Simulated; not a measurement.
# MnIn2Se4: parallel and opposed starts

Wanted: the moments of MnIn2Se4 and the energy of each order that was tried.

Calculated with an electronic-structure code; PBE; plane-wave spin-polarised DFT, collinear, default PAW files, self-consistent single point.

In doubt: couplings from runs with rigid moments are approximate, which bears on exchange couplings and what follows from them.

## Step 1: Set-up

The structure is trigonal, space group R3m (No. 160). Conventional cell: a = 4.212 Å, b = 4.212 Å, c = 40.241 Å, α = 90.00°, β = 90.00°, γ = 120.00°. Mn has 4 Se at 2.52 to 2.59 Å nearest. In has 6 Se at 2.78 to 2.86 Å nearest. Nearest to In lie 4 Se at 2.62 to 2.67 Å. Se has 3 Mn at 2.52 Å nearest. Nearest to Se lie 3 In at 2.67 Å. Nearest to Se lie 1 Mn at 2.59 Å and 3 In at 2.78 Å. Farther neighbours and most contacts between anions are not listed.

Coordinates:

```cif
data_structure
_symmetry_space_group_name_H-M 'P 1'
_symmetry_Int_Tables_number 1
_cell_length_a 13.6322
_cell_length_b 13.6322
_cell_length_c 13.6322
_cell_angle_alpha 17.774
_cell_angle_beta 17.774
_cell_angle_gamma 17.774
_cell_volume 206.08
loop_
_atom_site_label
_atom_site_type_symbol
_atom_site_fract_x
_atom_site_fract_y
_atom_site_fract_z
_atom_site_occupancy
Mn1 Mn 0.76748 0.76748 0.76748 1
In2 In 0.00289 0.00289 0.00289 1
In3 In 0.23364 0.23364 0.23364 1
Se4 Se 0.11691 0.11691 0.11691 1
Se5 Se 0.87315 0.87315 0.87315 1
Se6 Se 0.70312 0.70312 0.70312 1
Se7 Se 0.29881 0.29881 0.29881 1
```

## Step 2: Start 1: ferro +

The first start has every moment pointing the same way.

The input, input.yaml:

```yaml
crystal:
  lattice:
    - [2.1059840219, 1.215890442, 13.4135484387]
    - [-2.1059840219, 1.215890442, 13.4135484387]
    - [0.0, -2.4317808839, 13.4135484387]
  atoms:
    - { symbol: Mn, position: [0.767483, 0.767483, 0.767483], spin: 4.5 }
    - { symbol: In, position: [0.002888, 0.002888, 0.002888] }
    - { symbol: In, position: [0.233641, 0.233641, 0.233641] }
    - { symbol: Se, position: [0.116906, 0.116906, 0.116906] }
    - { symbol: Se, position: [0.873146, 0.873146, 0.873146] }
    - { symbol: Se, position: [0.703125, 0.703125, 0.703125] }
    - { symbol: Se, position: [0.298811, 0.298811, 0.298811] }
magnetization:
  spin_polarized: true
kpoints:
  mp_grid: { grid: [8, 8, 8] }
hamiltonian:
  xc: pbe
scf:
  occupations: { method: fermi_dirac, width: 0.1 }
  lower_state_search: "off"
checkpoint:
  write: ground.run
  compress: false
  write_wavefunctions: false
  write_every: 100000
output:
  write_density: true
  write_potential: true
  elf: true
  volumetric_format: npy
```

Started as:

```console
dft run input.yaml --threads 4 --pin off --max-ram 8192MiB --backend cpu --events-out ev --progress --plain --runs-dir out
```

Numbers of over 12 decimals in the logs are rounded to 6 here.

What it wrote:

```text
basis.fft_grid_basis auto: the FFT boxes are laid along the combinations [[1, -1, 0], [0, 1, 0], [0, -1, 1]] of the cell's own vectors, 4.212, 13.632 and 4.212 Å long. The dense box has 30×96×30 points. Along the cell's own vectors, as sized, it would have 96×96×96, 10.24 times as many. Of the 6 symmetry operations that the crystal satisfies within crystal.symmetry.tolerance (time reversal apart; of a slab, those tha [...]
Engine: dft, x86_64-unknown-linux-gnu
Pseudopotentials: kind: paw
Pseudopotential: Mn, paw, valence charge 15, recommended cutoff 420 eV (normal), Mn.paw
Pseudopotential: In, paw, valence charge 13, recommended cutoff 420 eV (normal), In.paw
Pseudopotential: Se, paw, valence charge 16, recommended cutoff 420 eV (normal), Se.paw
Functional definition: PBE
  parameter kappa = 0.804
  parameter beta = 0.066725
  exchange = pbe_x(kappa = kappa, mu = beta*pi^2/3)
  correlation = pbe_c(beta = beta)
Crystal: 7 atoms, lattice volume = 206.084 Å³
Basis set: ecut = 420 eV, 3975 PW (Γ), FFT grids on a1−a2, a2, −a2+a3
Bands: 66, of which v1, the nominal top of the filled ones, is band 53 counted from 1 (52 counted from 0)
Symmetry: 6 space group operations
Space group: R3m (ITA 160), of the structure as read, at distance tolerance 5.9e-5 Å
Magnetic group: BNS 160.65 (UNI 1295), of the structure as read, at distance tolerance 5.9e-5 Å
k-points: 65 of 512 (time reversal used)
Non-local potential: Mn, projectors of the file, l = 0: 3, l = 1: 2, l = 2: 3, l = 3: 1
Non-local potential: In, projectors of the file, l = 0: 2, l = 1: 2, l = 2: 2, l = 3: 2
Non-local potential: Se, projectors of the file, l = 0: 2, l = 1: 2, l = 2: 3, l = 3: 1
PAW form: soft (Blöchl's): semilocal exchange-correlation on the pseudo side does not see the compensation charge
PAW one-centre angular grid: Mn, 590 points (default); XC on 64 Gauss nodes
PAW one-centre angular grid: In, 590 points (default); XC on 64 Gauss nodes
PAW one-centre angular grid: Se, 590 points (default); XC on 64 Gauss nodes
Initial density: superposition of atomic densities (chi_scale 0.1, normalization cell, long waves kept (reshape's long-wave potential 0.46 eV rms))
Starting moments: Σ|m| = 4.5 μB on 1 of 7 sites
Initial wavefunctions: pseudopotential atomic-orbital guess
Functional: x = pbe(κ = 0.804, μ = 0.219515), c = pbe(β = 0.066725)
SCF iter   1: F=—  HF=-36981.363864 eV  |F-HF|=—  |Δ(HF+E_count)|=         —  Δρ=1.85e-1 (↑3.53e-2 ↓1.85e-1)  dr2=2.49e2  dr2_m=1.15e1  M=1.300 μB ∫|m|=1.519 μB  β_m=0.30  ethr=3.10e-3  ⟨swp⟩=6.2  Hψ=30452  notcnv=0  defer=43
preconditioner: auto → Kerker (q_TF=auto, 2.438 Å⁻¹)  [metal: Δε(μ)=0.002 eV  Ē_g=12.041 eV  σ=0.100 eV  W_gap=0.00  n_scr=58 (ndim 8)  ℏωp=19.5 eV  f_vac=0.105  D(μ)=7.14/eV (n_scr^D=58)]
spin=Collinear: Kerker preconditioning applied to the charge; magnetization (m = ρ↑ − ρ↓) channel mixes plain (no charge-response kernel on spin).
SCF iter   2: F=—  HF=-36978.880370 eV  |F-HF|=—  |Δ(HF+E_count)|=    2.48e0  Δρ=1.02e-1 (↑1.02e-1 ↓3.91e-2)  dr2=3.85e1  dr2_m=2.10e0  M=3.557 μB ∫|m|=3.903 μB  β_m=0.30  ethr=3.10e-3  ⟨swp⟩=4.1  Hψ=20236  notcnv=0  defer=507
SCF iter   3: F=—  HF=-36974.915159 eV  |F-HF|=—  |Δ(HF+E_count)|=    3.97e0  Δρ=2.19e-2 (↑1.68e-2 ↓2.19e-2)  dr2=4.18e0  dr2_m=5.93e-2  M=4.927 μB ∫|m|=4.936 μB  β_m=0.30  ethr=3.10e-3  ⟨swp⟩=3.7  Hψ=19441  notcnv=0  defer=334
Mixer restart at iter 3: flushing history
spin-set hold released at iteration 3 (the charge has settled, or the pull on large starting moments outlasts its swing): the magnetisation degrees of freedom join the quasi-Newton model from the next iteration; the mixer history was flushed
SCF iter   4: F=—  HF=-36974.521218 eV  |F-HF|=—  |Δ(HF+E_count)|=   3.94e-1  Δρ=1.26e-2 (↑1.01e-2 ↓1.26e-2)  dr2=3.10e0  dr2_m=5.99e-2  M=4.943 μB ∫|m|=4.954 μB  β_m=0.43  ethr=3.10e-3  ⟨swp⟩=2.2  Hψ=12097  notcnv=0  defer=344
SCF iter   5: F=—  HF=-36974.339455 eV  |F-HF|=—  |Δ(HF+E_count)|=   1.82e-1  Δρ=6.91e-3 (↑6.31e-3 ↓6.91e-3)  dr2=2.25e0  dr2_m=1.79e-2  M=4.944 μB ∫|m|=4.957 μB  β_m=0.71  ethr=2.95e-3  ⟨swp⟩=2.3  Hψ=9428  notcnv=0  defer=343
SCF iter   6: F=—  HF=-36974.063470 eV  |F-HF|=—  |Δ(HF+E_count)|=   2.76e-1  Δρ=3.13e-3 (↑2.33e-3 ↓3.13e-3)  dr2=7.10e-1  dr2_m=2.89e-3  M=4.881 μB ∫|m|=4.902 μB  β_m=0.86  ethr=2.15e-3  ⟨swp⟩=2.7  Hψ=10717  notcnv=0  defer=368
SCF iter   7: F=—  HF=-36973.984449 eV  |F-HF|=—  |Δ(HF+E_count)|=   7.90e-2  Δρ=1.67e-3 (↑1.67e-3 ↓1.35e-3)  dr2=1.27e-1  dr2_m=2.03e-4  M=4.782 μB ∫|m|=4.820 μB  β_m=0.81  ethr=6.76e-4  ⟨swp⟩=2.8  Hψ=10499  notcnv=0  defer=367
SCF iter   8: F=—  HF=-36973.971256 eV  |F-HF|=—  |Δ(HF+E_count)|=   1.32e-2  Δρ=8.45e-4 (↑8.45e-4 ↓8.35e-4)  dr2=2.65e-2  dr2_m=2.74e-5  M=4.741 μB ∫|m|=4.794 μB  β_m=0.83  ethr=1.21e-4  ⟨swp⟩=2.4  Hψ=15096  notcnv=0  defer=318
SCF iter   9: F=—  HF=-36973.972237 eV  |F-HF|=—  |Δ(HF+E_count)|=   9.82e-4  Δρ=5.69e-4 (↑4.33e-4 ↓5.69e-4)  dr2=9.92e-3  dr2_m=6.39e-5  M=4.745 μB ∫|m|=4.798 μB  β_m=0.89  ethr=2.52e-5  ⟨swp⟩=2.0  Hψ=14156  notcnv=0  defer=318
SCF iter  10: F=—  HF=-36973.973442 eV  |F-HF|=—  |Δ(HF+E_count)|=   1.20e-3  Δρ=2.20e-4 (↑2.02e-4 ↓2.20e-4)  dr2=1.51e-3  dr2_m=2.10e-6  M=4.743 μB ∫|m|=4.796 μB  β_m=0.94  ethr=9.45e-6  ⟨swp⟩=2.0  Hψ=10667  notcnv=0  defer=318
SCF iter  11: F=—  HF=-36973.974077 eV  |F-HF|=—  |Δ(HF+E_count)|=   6.35e-4  Δρ=1.45e-4 (↑1.45e-4 ↓1.25e-4)  dr2=3.71e-4  dr2_m=8.44e-7  M=4.745 μB ∫|m|=4.797 μB  β_m=0.97  ethr=1.44e-6  ⟨swp⟩=2.0  Hψ=11372  notcnv=0  defer=318
SCF iter  12: F=—  HF=-36973.974300 eV  |F-HF|=—  |Δ(HF+E_count)|=   2.23e-4  Δρ=2.56e-4 (↑2.56e-4 ↓1.16e-4)  dr2=3.82e-4  dr2_m=1.22e-5  M=4.741 μB ∫|m|=4.795 μB  β_m=0.76  ethr=3.54e-7  ⟨swp⟩=2.0  Hψ=14384  notcnv=0  defer=318
SCF iter  13: F=—  HF=-36973.974257 eV  |F-HF|=—  |Δ(HF+E_count)|=   4.31e-5  Δρ=3.21e-5 (↑3.21e-5 ↓3.13e-5)  dr2=3.01e-5  dr2_m=7.31e-8  M=4.744 μB ∫|m|=4.797 μB  β_m=0.88  ethr=3.54e-7  ⟨swp⟩=2.0  Hψ=11989  notcnv=0  defer=318
SCF iter  14: F=—  HF=-36973.974105 eV  |F-HF|=—  |Δ(HF+E_count)|=   1.52e-4  Δρ=2.81e-5 (↑2.81e-5 ↓2.24e-5)  dr2=8.91e-6  dr2_m=4.17e-8  M=4.744 μB ∫|m|=4.797 μB  β_m=0.87  ethr=2.87e-8  ⟨swp⟩=2.0  Hψ=12906  notcnv=0  defer=318
SCF iter  15: F=—  HF=-36973.974108 eV  |F-HF|=—  |Δ(HF+E_count)|=   3.30e-6  Δρ=2.53e-5 (↑2.53e-5 ↓1.56e-5)  dr2=5.57e-6  dr2_m=7.84e-8  M=4.744 μB ∫|m|=4.797 μB  β_m=0.85  ethr=8.49e-9  ⟨swp⟩=2.0  Hψ=14555  notcnv=0  defer=318
SCF iter  16: F=—  HF=-36973.974108 eV  |F-HF|=—  |Δ(HF+E_count)|=   3.93e-7  Δρ=1.47e-5 (↑1.47e-5 ↓8.24e-6)  dr2=1.85e-6  dr2_m=2.99e-8  M=4.744 μB ∫|m|=4.797 μB  β_m=0.88  ethr=5.31e-9  ⟨swp⟩=2.2  Hψ=10164  notcnv=0  defer=318
SCF iter  17: F=—  HF=-36973.974109 eV  |F-HF|=—  |Δ(HF+E_count)|=   2.79e-7  Δρ=2.04e-6 (↑2.04e-6 ↓1.98e-6)  dr2=1.68e-7  dr2_m=6.80e-11  M=4.744 μB ∫|m|=4.797 μB  β_m=0.86  ethr=1.76e-9  ⟨swp⟩=2.0  Hψ=9927  notcnv=0  defer=318
SCF iter  18: F=-36973.974109 eV  HF=-36973.974109 eV  |F-HF|=1.90e-8  |Δ(HF+E_count)|=   6.34e-8  Δρ=1.96e-6 (↑1.96e-6 ↓1.64e-6)  dr2=8.35e-8  dr2_m=1.83e-10  M=4.744 μB ∫|m|=4.797 μB  ethr=9.52e-11  ⟨swp⟩=10.8  Hψ=28968  notcnv=0
SCF 1 converged in 18 iterations: F = -36973.974109 eV  dr2 = 8.35e-8
  greatest PAW one-centre occupation: 1.003 electrons in one spin orbital (limit 2), on the Mn atom at site 0 (counted from 0), in its partial waves of l = 1
SCF converged after 18 iterations
Magnetization: 4.7440 μB (54.8720 up, 50.1280 down)
Absolute magnetization: 4.7980 μB (∫|ρ↑−ρ↓|, with the PAW one-centre terms)
Spin contamination: 0.1164 ħ² per cell (⟨S²⟩ above its minimum at these occupations)
Per-site moments (μB) at R_I (Å): [(4.080099, 1.038055), (0.012961, 1.147497), (0.00415245, 1.081774), (0.038483, 1.038055), (0.0030579, 1.099776), (0.011564, 1.068296), (0.016791, 1.081774)]
Free energy (F): -36973.974109 eV
Harris-Foulkes:  -36973.974109 eV  (|F-HF|=1.90e-8)
Internal energy: -36973.931422 eV  (E = F + TS)
E sigma→0 (E₀):  -36973.952766 eV
Entropy (-TS):   -0.042686 eV (-6.098 meV/atom)
Fermi energy:    7.020045 eV
--- Per-component energies (eV) ---
  E_band       = -2132.170504
  E_kinetic    = 1255.081663
  E_local      = -16817.905791  (includes V_loc(G=0)·N_el)
  E_nonlocal   = -1396.273881
  E_hartree    = 7798.780330
  E_xc         = -955.416518
  E_vxc        = -729.154941  (∫ρ·V_xc dr)
  E_paw        = -17263.142692  (= ΣΔE_a)
  E_vpaw       = -41.469734  (= ΣTr[D̂ρ^β])
  E_aug_tail   = -0.002379  (compensation charges beyond the density's cutoff)
  E_ewald      = -9595.052154
  E_smearing   = -0.042686  (= −TS)
  E_closure    = -0.000000  (closes the sum)
  Σ components = -36973.974109   (vs F -36973.974109, Δ=0.00e0)
--- Band table (eV; the first three rows and the last of 130) ---
  k-point 0 ↑: bands = [... 49 lower, 5.0000, 5.2489, 5.2489, 6.0348, 6.4977, 7.5489, 7.5489, 7.5973, ... 9 higher]
  k-point 1 ↑: bands = [... 49 lower, 4.7145, 4.9467, 5.3781, 6.4145, 6.7096, 7.2070, 7.3224, 7.9024, ... 9 higher]
  k-point 2 ↑: bands = [... 49 lower, 4.4165, 4.7495, 5.3968, 5.8208, 6.4985, 6.8269, 7.5902, 7.9192, ... 9 higher]
  k-point 64 ↓: bands = [... 49 lower, 5.1380, 6.5584, 7.0229, 8.3243, 8.3243, 8.7673, 9.4881, 9.9861, ... 9 higher]
```

It took 53 s on 4 threads of Intel Xeon 6975P-C (Granite Rapids), shared host; peak memory 1.5 GiB.

In the SCF lines HF is the Harris–Foulkes energy and dr2 the Hartree energy of the density residual, in eV; the loop may stop once dr2 is under the threshold and the program's other checks hold. Hψ counts applications of the Hamiltonian.

Site moment by atom:

| atom | site moment (μB) |
| --- | --- |
| Mn1 | 4.08 |
| In2 | 0.01 |
| In3 | 0.00 |
| Se4 | 0.04 |
| Se5 | 0.00 |
| Se6 | 0.01 |
| Se7 | 0.02 |

The run ends ferromagnetic, with moments up to 4.08 μB.

Spin density in the ac plane of the conventional cell at fractional y = 0.000, with atoms of Mn and In and Se within 0.2 Å of it.

Ten even steps from '0' (0.0 e/Å³) to '9' (3.4 e/Å³), each cell a mean:
```
00000000000000
00000000000000
00000000000000
00000000000000
00000000000000
00000000000000
00000000000000
00000000000000
00000000000000
00000000000000
00000000000000
00000000000000
00000000000000
00000000000000
00000000000000
00000000000000
00000000000000
00000000000000
95100000000027
00000000000000
00000000000000
00000000000000
00000000000000
00000000000000
```
Columns run along a (4.2 Å), rows up along c (40.2 Å), edges of the conventional cell, whose origin can differ from the input's. Atoms in or near the plane, at fractional coordinates: Mn at (0.00, 0.23), In at (0.00, 0.00), In at (0.00, 0.77), Se at (0.00, 0.88), Se at (0.00, 0.13), Se at (0.00, 0.30), Se at (0.00, 0.70).

Valence density in the ac plane of the conventional cell at fractional y = 0.000, with atoms of Mn and In and Se within 0.2 Å of it. It is the smooth field of the valence electrons, not physical close to the nuclei.

Ten steps, logarithmic in the rise over the least value, from '_' (0 e/Å³) to '@' (14 e/Å³), each cell a mean:
```
##**==::..............--++**
____________......__________
@@%%==--::..........::--**@@
==--::..____________....::==
..________..........______..
%%##++::............::--**##
##++--::..__________..::==**
@@##==::............::--++%%
________....::::::....______
____________......__________
________..::::::::....______
____________________________
__________..........________
________....::::::....______
__________........__________
________....::::::....______
@@##==::............::--**@@
**++--....__________..::--++
@@%%++::..............--**@@
____________________________
@@##==::..________....--++%%
##++--::..............::==**
__________........__________
**++==::..............::==**
```
Columns run along a (4.2 Å), rows up along c (40.2 Å), edges of the conventional cell, whose origin can differ from the input's. Atoms in or near the plane, at fractional coordinates: Mn at (0.00, 0.23), In at (0.00, 0.00), In at (0.00, 0.77), Se at (0.00, 0.88), Se at (0.00, 0.13), Se at (0.00, 0.30), Se at (0.00, 0.70).

ELF in the ac plane of the conventional cell at fractional y = 0.000, with atoms of Mn and In and Se within 0.2 Å of it. It is the smooth field of the valence electrons, not physical close to the nuclei.

Ten even steps from '0' (0.01) to '9' (0.74), each cell a mean:
```
12234566654321
22222344432222
68997311258997
88764200125788
11123567643111
11233455543321
67765200136776
67886321247886
00124666653100
00012344432000
00135666654200
00012344432000
00023566642100
00123444443100
00013455542100
11124566653111
68986321257987
77654210135677
86424677753257
11112344432111
89986210147998
77765322246787
00013455542100
12234566553221
```
Columns run along a (4.2 Å), rows up along c (40.2 Å), edges of the conventional cell, whose origin can differ from the input's. Atoms in or near the plane, at fractional coordinates: Mn at (0.00, 0.23), In at (0.00, 0.00), In at (0.00, 0.77), Se at (0.00, 0.88), Se at (0.00, 0.13), Se at (0.00, 0.30), Se at (0.00, 0.70).

## Step 3: Order 2, typed as antiferro q=(0,0,1/2) +−

Wavevectors q are in fractions of the reciprocal vectors of the first cell as typed.

Opposed moments come next; the k mesh has the same density, so that energies compare.

This order needs a doubled cell of 14 atoms.

The input, input.yaml:

```yaml
crystal:
  lattice:
    - [2.1059840219, 1.215890442, 13.4135484387]
    - [-2.1059840219, 1.215890442, 13.4135484387]
    - [0.0, -4.8635617678, 26.8270968774]
  atoms:
    - { symbol: Mn, position: [0.767483, 0.767483, 0.3837415], spin: 4.5 }
    - { symbol: Mn, position: [0.767483, 0.767483, 0.8837415], spin: -4.5 }
    - { symbol: In, position: [0.002888, 0.002888, 0.001444] }
    - { symbol: In, position: [0.002888, 0.002888, 0.501444] }
    - { symbol: In, position: [0.233641, 0.233641, 0.1168205] }
    - { symbol: In, position: [0.233641, 0.233641, 0.6168205] }
    - { symbol: Se, position: [0.116906, 0.116906, 0.058453] }
    - { symbol: Se, position: [0.116906, 0.116906, 0.558453] }
    - { symbol: Se, position: [0.873146, 0.873146, 0.436573] }
    - { symbol: Se, position: [0.873146, 0.873146, 0.936573] }
    - { symbol: Se, position: [0.703125, 0.703125, 0.3515625] }
    - { symbol: Se, position: [0.703125, 0.703125, 0.8515625] }
    - { symbol: Se, position: [0.298811, 0.298811, 0.1494055] }
    - { symbol: Se, position: [0.298811, 0.298811, 0.6494055] }
magnetization:
  spin_polarized: true
kpoints:
  mp_grid: { grid: [8, 8, 4] }
hamiltonian:
  xc: pbe
scf:
  occupations: { method: fermi_dirac, width: 0.1 }
  lower_state_search: "off"
checkpoint:
  write: ground.run
  compress: false
  write_wavefunctions: false
  write_every: 100000
```

What it wrote:

```text
[...]
Crystal: 14 atoms, lattice volume = 412.168 Å³
Basis set: ecut = 420 eV, 8019 PW (Γ), FFT grids on a1−a2, a2, −a1−a2+a3
Bands: 132, of which v1, the nominal top of the filled ones, is band 105 counted from 1 (104 counted from 0)
Symmetry: 2 space group operations
[...]
k-points: 78 of 256 (time reversal used)
[...]
Starting moments: Σ|m| = 9 μB on 2 of 14 sites
Starting magnetic order: antiferromagnet; a translation exchanges its spin sublattices: spin-degenerate at every k-point
[...]
SCF iter   1: F=—  HF=-73962.595262 eV  |F-HF|=—  |Δ(HF+E_count)|=         —  Δρ=1.33e-1 (↑1.33e-1 ↓1.33e-1)  dr2=4.87e2  dr2_m=2.35e1  M=0.000 μB ∫|m|=2.576 μB  β_m=0.30  ethr=3.10e-3  ⟨swp⟩=5.6  Hψ=35694  notcnv=0  defer=319
[...]
SCF iter  20: F=-73948.081276 eV  HF=-73948.081276 eV  |F-HF|=1.89e-8  |Δ(HF+E_count)|=   1.36e-7  Δρ=1.25e-6 (↑1.25e-6 ↓1.25e-6)  dr2=8.10e-8  dr2_m=2.00e-10  M=0.000 μB ∫|m|=9.102 μB  ethr=4.76e-11  ⟨swp⟩=3.0  Hψ=24934  notcnv=0
SCF 1 converged in 20 iterations: F = -73948.081276 eV  dr2 = 8.10e-8
[...]
SCF converged after 20 iterations
Magnetization: 0.0000 μB (105.0000 up, 105.0000 down)
Absolute magnetization: 9.1056 μB (∫|ρ↑−ρ↓|, with the PAW one-centre terms)
[...]
Per-site moments (μB) at R_I (Å): [(3.967367, 1.038055), (-3.967367, 1.038055), (-0.00293034, 1.147497), (0.00293034, 1.147497), (0.00265776, 1.081774), (-0.00265776, 1.081774), (0.00433014, 1.038055), (-0.00433014, 1.038055), (-0.00476406, 1.099776), (0.00476406, 1.099776), (-0.012631, 1.068296), (0.012631, 1.068296), (0.00860006, 1.081774), (-0.00860006, 1.081774)]
Free energy (F): -73948.081276 eV
[...]
Internal energy: -73948.002037 eV  (E = F + TS)
E sigma→0 (E₀):  -73948.041657 eV
Entropy (-TS):   -0.079239 eV (-5.660 meV/atom)
Fermi energy:    6.909195 eV
[...]
```

It took 2.1 min on 4 threads; peak memory 4.5 GiB; 8 min of CPU time.

Site moment by atom:

| atom | site moment (μB) |
| --- | --- |
| Mn1 | 3.97 |
| Mn2 | -3.97 |
| In3 | 0.00 |
| In4 | 0.00 |
| In5 | 0.00 |
| In6 | 0.00 |
| Se7 | 0.00 |
| Se8 | 0.00 |
| Se9 | 0.00 |
| Se10 | 0.00 |
| Se11 | -0.01 |
| Se12 | 0.01 |
| Se13 | 0.01 |
| Se14 | -0.01 |

The run ends antiferromagnetic, with moments up to 3.97 μB, 9.50 meV an atom below the first run in free energy.

## Step 4: Energies of the orders

Lowest of the starts tried; no proof of the ground state. Ranking, by row:

| typed order | final state | order kept | energy over the lowest (meV an atom) | energy (meV a magnetic atom) | largest moment (μB) | net moment (μB a cell) | atoms |
| --- | --- | --- | --- | --- | --- | --- | --- |
| antiferro q=(0,0,1/2) +- | antiferromagnetic | yes | 0 | 0 | 3.967 | 0 | 14 |
| ferro + | ferromagnetic | yes | 9.504 | 66.53 | 4.08 | 4.744 | 7 |

## Step 5: Outcome

```yaml
lowest_state_found: antiferromagnetic (typed antiferro q=(0,0,1/2) +−)
largest_site_moment_in_that_state: 3.97 μB
net_moment_a_cell_in_that_state: 0 μB
next_state: ferromagnetic, 66.5 meV a magnetic atom higher
```

What this shows: Of the runs that finished, the antiferromagnetic state from the start «antiferro q=(0,0,1/2) +−» lies lowest, with moments up to 3.97 μB, 67 meV a magnetic atom below the next, a ferromagnetic state. The moments on Mn change by no more than 3 % between the orders, so they keep their size. A coupling run on the lowest state with moments reads a negative rotation (-0.86 meV a cell at q = (-0.50, -0.50, 0.00) of its cell, a point of a coarse mesh), so another order, collinear or not, may lie lower; for orders in the ranking the self-consistent energies outweigh this reading.

**Limits.** Only free energies at a smearing of 0.1 eV are compared; with states at the Fermi level the differences shift at zero width. Only 2 distinct collinear end states were compared; further patterns, canted and longer-period orders are not in the ranking. The cell is a computed entry of a database, at its computed volume; whether it is the phase that this substance takes at low temperature was not checked, so the results belong to this structure alone. The program's own search for lower states was off in the run that this rests on. This state has no gap, for one spin at least. Whether the real crystal is a metal was not checked: correlation or a distortion that this level or cell lacks can open a gap in such compounds.

[Logs and program files are shortened in this print: banners, set-up blocks, solver, clock and traceback lines can be left out without a mark of their own.]

[Logs are printed without paths, hosts, clocks, repeated set-up lines and the standing remarks that a program may print on its own settings, such as how far it seeks lower states.]

[Hosts, paths, dates, database ids (printed as entryN), source tags and the programs' standing remarks are cut or masked in the printed files.]

[Where a cell is said to come from a database of computed structures, the database is the Materials Project.]
